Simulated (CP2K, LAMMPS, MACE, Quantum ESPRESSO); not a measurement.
# Amorphous polyethylene (as short chains C10H22) at 500 K (96 atoms) at 500 K, by two methods

Aim: short dynamics of amorphous polyethylene (as short chains C10H22) at 500 K (96 atoms) at a target of 500 K with CP2K double zeta and MACE MPA-0 medium, compared in temperature, motion and structure.

These are calculated values.

### 1. Set-up

The cell holds 96 atoms (30 C and 66 H), with edges of 9.92, 9.92 and 9.92 Å. Recipe: 3 polyethylene chains of 4 units with methyl end groups placed at random, at 0.727 g/cm³; overlaps pushed apart, then 20 ps at 800 K with MMFF94 bonds, angles, torsions, charges and radii (Halgren, J. Comput. Chem. 17, 490 (1996)) in harmonic and 12-6 forms. Snapshot after 30 ps at 500 K and fixed volume.

### 2. Inputs

CP2K 2026.2: Kohn-Sham DFT, PBE+D3(BJ), GTH-PBE pseudopotentials, Gaussian and plane waves, DZVP-MOLOPT-SR-GTH, orbital transformation. Its input for the dynamics:

```
&GLOBAL
  PROJECT cell
  RUN_TYPE MD
  PRINT_LEVEL LOW
&END GLOBAL
&MOTION
  &MD
    ENSEMBLE NVT
    STEPS 422
    TIMESTEP 0.5
    TEMPERATURE 500
    &THERMOSTAT
      TYPE CSVR
      &CSVR
        TIMECON 100
      &END CSVR
    &END THERMOSTAT
  &END MD
  &PRINT
    &TRAJECTORY
    &END TRAJECTORY
    &FORCES ON
    &END FORCES
    &RESTART OFF
    &END RESTART
    &RESTART_HISTORY OFF
    &END RESTART_HISTORY
  &END PRINT
&END MOTION
&FORCE_EVAL
  METHOD QS
  &DFT
    BASIS_SET_FILE_NAME BASIS_MOLOPT
    POTENTIAL_FILE_NAME GTH_POTENTIALS
    &MGRID
      CUTOFF 360
      REL_CUTOFF 50
    &END MGRID
    &QS
      EPS_DEFAULT 1.0E-11
      EXTRAPOLATION ASPC
    &END QS
    &SCF
      SCF_GUESS ATOMIC
      EPS_SCF 1.0E-06
      MAX_SCF 30
      &OT
        MINIMIZER DIIS
        PRECONDITIONER FULL_ALL
        ENERGY_GAP 0.001
      &END OT
      &OUTER_SCF
        EPS_SCF 1.0E-06
        MAX_SCF 8
      &END OUTER_SCF
      &PRINT
        &RESTART OFF
        &END RESTART
        &PROGRAM_RUN_INFO
          &EACH
            MD 20
          &END EACH
        &END PROGRAM_RUN_INFO
      &END PRINT
    &END SCF
    &XC
      &XC_FUNCTIONAL PBE
      &END XC_FUNCTIONAL
      &VDW_POTENTIAL
        POTENTIAL_TYPE PAIR_POTENTIAL
        &PAIR_POTENTIAL
          TYPE DFTD3(BJ)
          PARAMETER_FILE_NAME dftd3.dat
          REFERENCE_FUNCTIONAL PBE
        &END PAIR_POTENTIAL
      &END VDW_POTENTIAL
    &END XC
    &PRINT
      &MULLIKEN OFF
      &END MULLIKEN
    &END PRINT
  &END DFT
  &SUBSYS
    &CELL
      A 9.91591 0.00000 0.00000
      B 0.00000 9.91591 0.00000
      C 0.00000 0.00000 9.91591
    &END CELL
    &TOPOLOGY
      COORD_FILE_NAME structure.xyz
      COORD_FILE_FORMAT XYZ
    &END TOPOLOGY
    &KIND C
      BASIS_SET DZVP-MOLOPT-SR-GTH-q4
      POTENTIAL GTH-PBE-q4
    &END KIND
    &KIND H
      BASIS_SET DZVP-MOLOPT-SR-GTH-q1
      POTENTIAL GTH-PBE-q1
    &END KIND
  &END SUBSYS
&END FORCE_EVAL
```

Run time: 2.4 h. Hardware: 4 MPI ranks of Arm Neoverse V1, shared host; peak memory 1.7 GiB.

MACE MPA-0 medium: machine-learned interatomic potential MACE MPA-0 medium, trained on PBE(+U) plane-wave data. Its input for the dynamics:

```
import numpy as np
from ase.io import read
from ase import units
from ase.md.langevin import Langevin
from ase.md.velocitydistribution import MaxwellBoltzmannDistribution
import mlip  # loads the published weights by name

atoms = read("structure.xyz")
atoms.calc = mlip.calc("mace-mpa-0-medium")
MaxwellBoltzmannDistribution(atoms, temperature_K=500, rng=np.random.default_rng(96))
dyn = Langevin(atoms, 0.5 * units.fs, temperature_K=500, friction=0.01 / units.fs, trajectory="path.traj", logfile="-", rng=np.random.default_rng(96 + 1000))
dyn.run(422)
print("finished")
```

Plane waves (Quantum ESPRESSO, PBE+D3(BJ); plane waves, SSSP efficiency, 60/480 Ry; k-points Γ) solve the start and the last frame of CP2K double zeta; at the start the r.m.s. force component is 1.2 eV/Å.

### 3. The runs over their common span

Both are read over the first 211 fs; means are over the second half of that span, and energies are each method's own, less its value at the start. CPU times are for whole runs on a shared host and are rough.

```
           method  thermostat  time step (fs)  whole run (fs)  mean T (K)  r.m.s. swing (K)  mean potential energy (meV/atom)  last quarter less third (meV/atom)  CPU time
 CP2K double zeta        CSVR             0.5             211         528                28                              -4.4                                -1.9     9.7 h
MACE MPA-0 medium    Langevin             0.5             211         504                33                              -4.2                                 7.1         -
```

Sampled along the way:

| time (fs) | T (K), CP2K double zeta | E (meV/atom), CP2K double zeta | T (K), MACE MPA-0 medium | E (meV/atom), MACE MPA-0 medium |
| --- | --- | --- | --- | --- |
| 0 | 500 | 0.0 | 468 | 0.0 |
| 35 | 549 | -14.0 | 547 | -5.5 |
| 70 | 506 | 2.9 | 448 | -9.2 |
| 106 | 479 | 5.6 | 475 | -6.5 |
| 140 | 519 | -1.0 | 513 | -8.4 |
| 176 | 572 | -8.5 | 546 | -6.5 |
| 211 | 505 | -8.0 | 482 | 2.5 |

### 4. Motion and local order

Mean square displacement from the start to 211 fs, in Å², with the drift of the whole cell taken off:

| method | H | C | farthest move (Å) |
| --- | --- | --- | --- |
| CP2K double zeta | 1.900 | 0.742 | 2.98 |
| MACE MPA-0 medium | 0.969 | 0.385 | 2.30 |

Bonds by one set of cutoffs taken from the start, with their mean length; rows of the runs are means over 16 frames of the second half:

| geometry | H-C (under 1.34 Å) | C-C (under 1.85 Å) |
| --- | --- | --- |
| start | 66 at 1.10 Å | 27 at 1.53 Å |
| CP2K double zeta | 66 at 1.11 Å | 27 at 1.55 Å |
| MACE MPA-0 medium | 66 at 1.11 Å | 27 at 1.54 Å |

### 5. The last frame, checked with plane waves

```
energy less the start's, plane waves           : -6.5 meV/atom
energy less the start's, CP2K double zeta      : -8.0 meV/atom
r.m.s. force component, plane waves            : 0.987 eV/Å
r.m.s. difference of CP2K double zeta's forces : 0.075 eV/Å
pressure, without the kinetic term             : -1.27 GPa
Kohn-Sham gap                                  : 5.68 eV
```

### 6. Findings

Over the second half the temperature averages 528 K with CP2K double zeta and 504 K with MACE MPA-0 medium, for a target of 500 K. The potential energy stands -4 and -4 meV/atom from the start's. Atoms move farther with CP2K double zeta (1.54 against 0.79 Å² on average).

The mean H-C bond is 1.11 Å with CP2K double zeta and 1.11 Å with MACE MPA-0 medium, and they count 66 and 66 such bonds, from 66 at the start. From start to last frame CP2K double zeta puts the energy change at -8.0 meV/atom and plane waves at -6.5; its forces there differ by 7.6 % of the plane-wave r.m.s. force.

Caveats: A span of 0.21 ps shows vibrations and the first relaxation, not diffusion or slow rearrangement. The runs start with unlike random velocities and use unlike thermostats, so single moves aren't comparable, only averages. The learned potential has no dispersion term, which the DFT runs have. The reference samples only Γ, in a cell whose shortest periodic width is 10 Å. The plane-wave runs aren't exact: their cutoffs and mesh weren't converged further here. Where levels are smeared, the DFT runs use Fermi–Dirac occupations at 580 K (0.05 eV), and energies are free energies.

[Logs are printed without paths, hosts, clocks, repeated set-up lines and the standing remarks that a program may print on its own settings, such as how far it seeks lower states.]

[Hosts, paths, dates, database ids (printed as entryN), source tags and the programs' standing remarks are cut or masked in the printed files.]

[The MMFF94 radii named for the starting cell were scaled by 0.96; in molecules described by MMFF94, hydrogen bound to N, O or S took a small fixed 12-6 site in their place.]

[This study's Quantum ESPRESSO runs used version 7.5.]
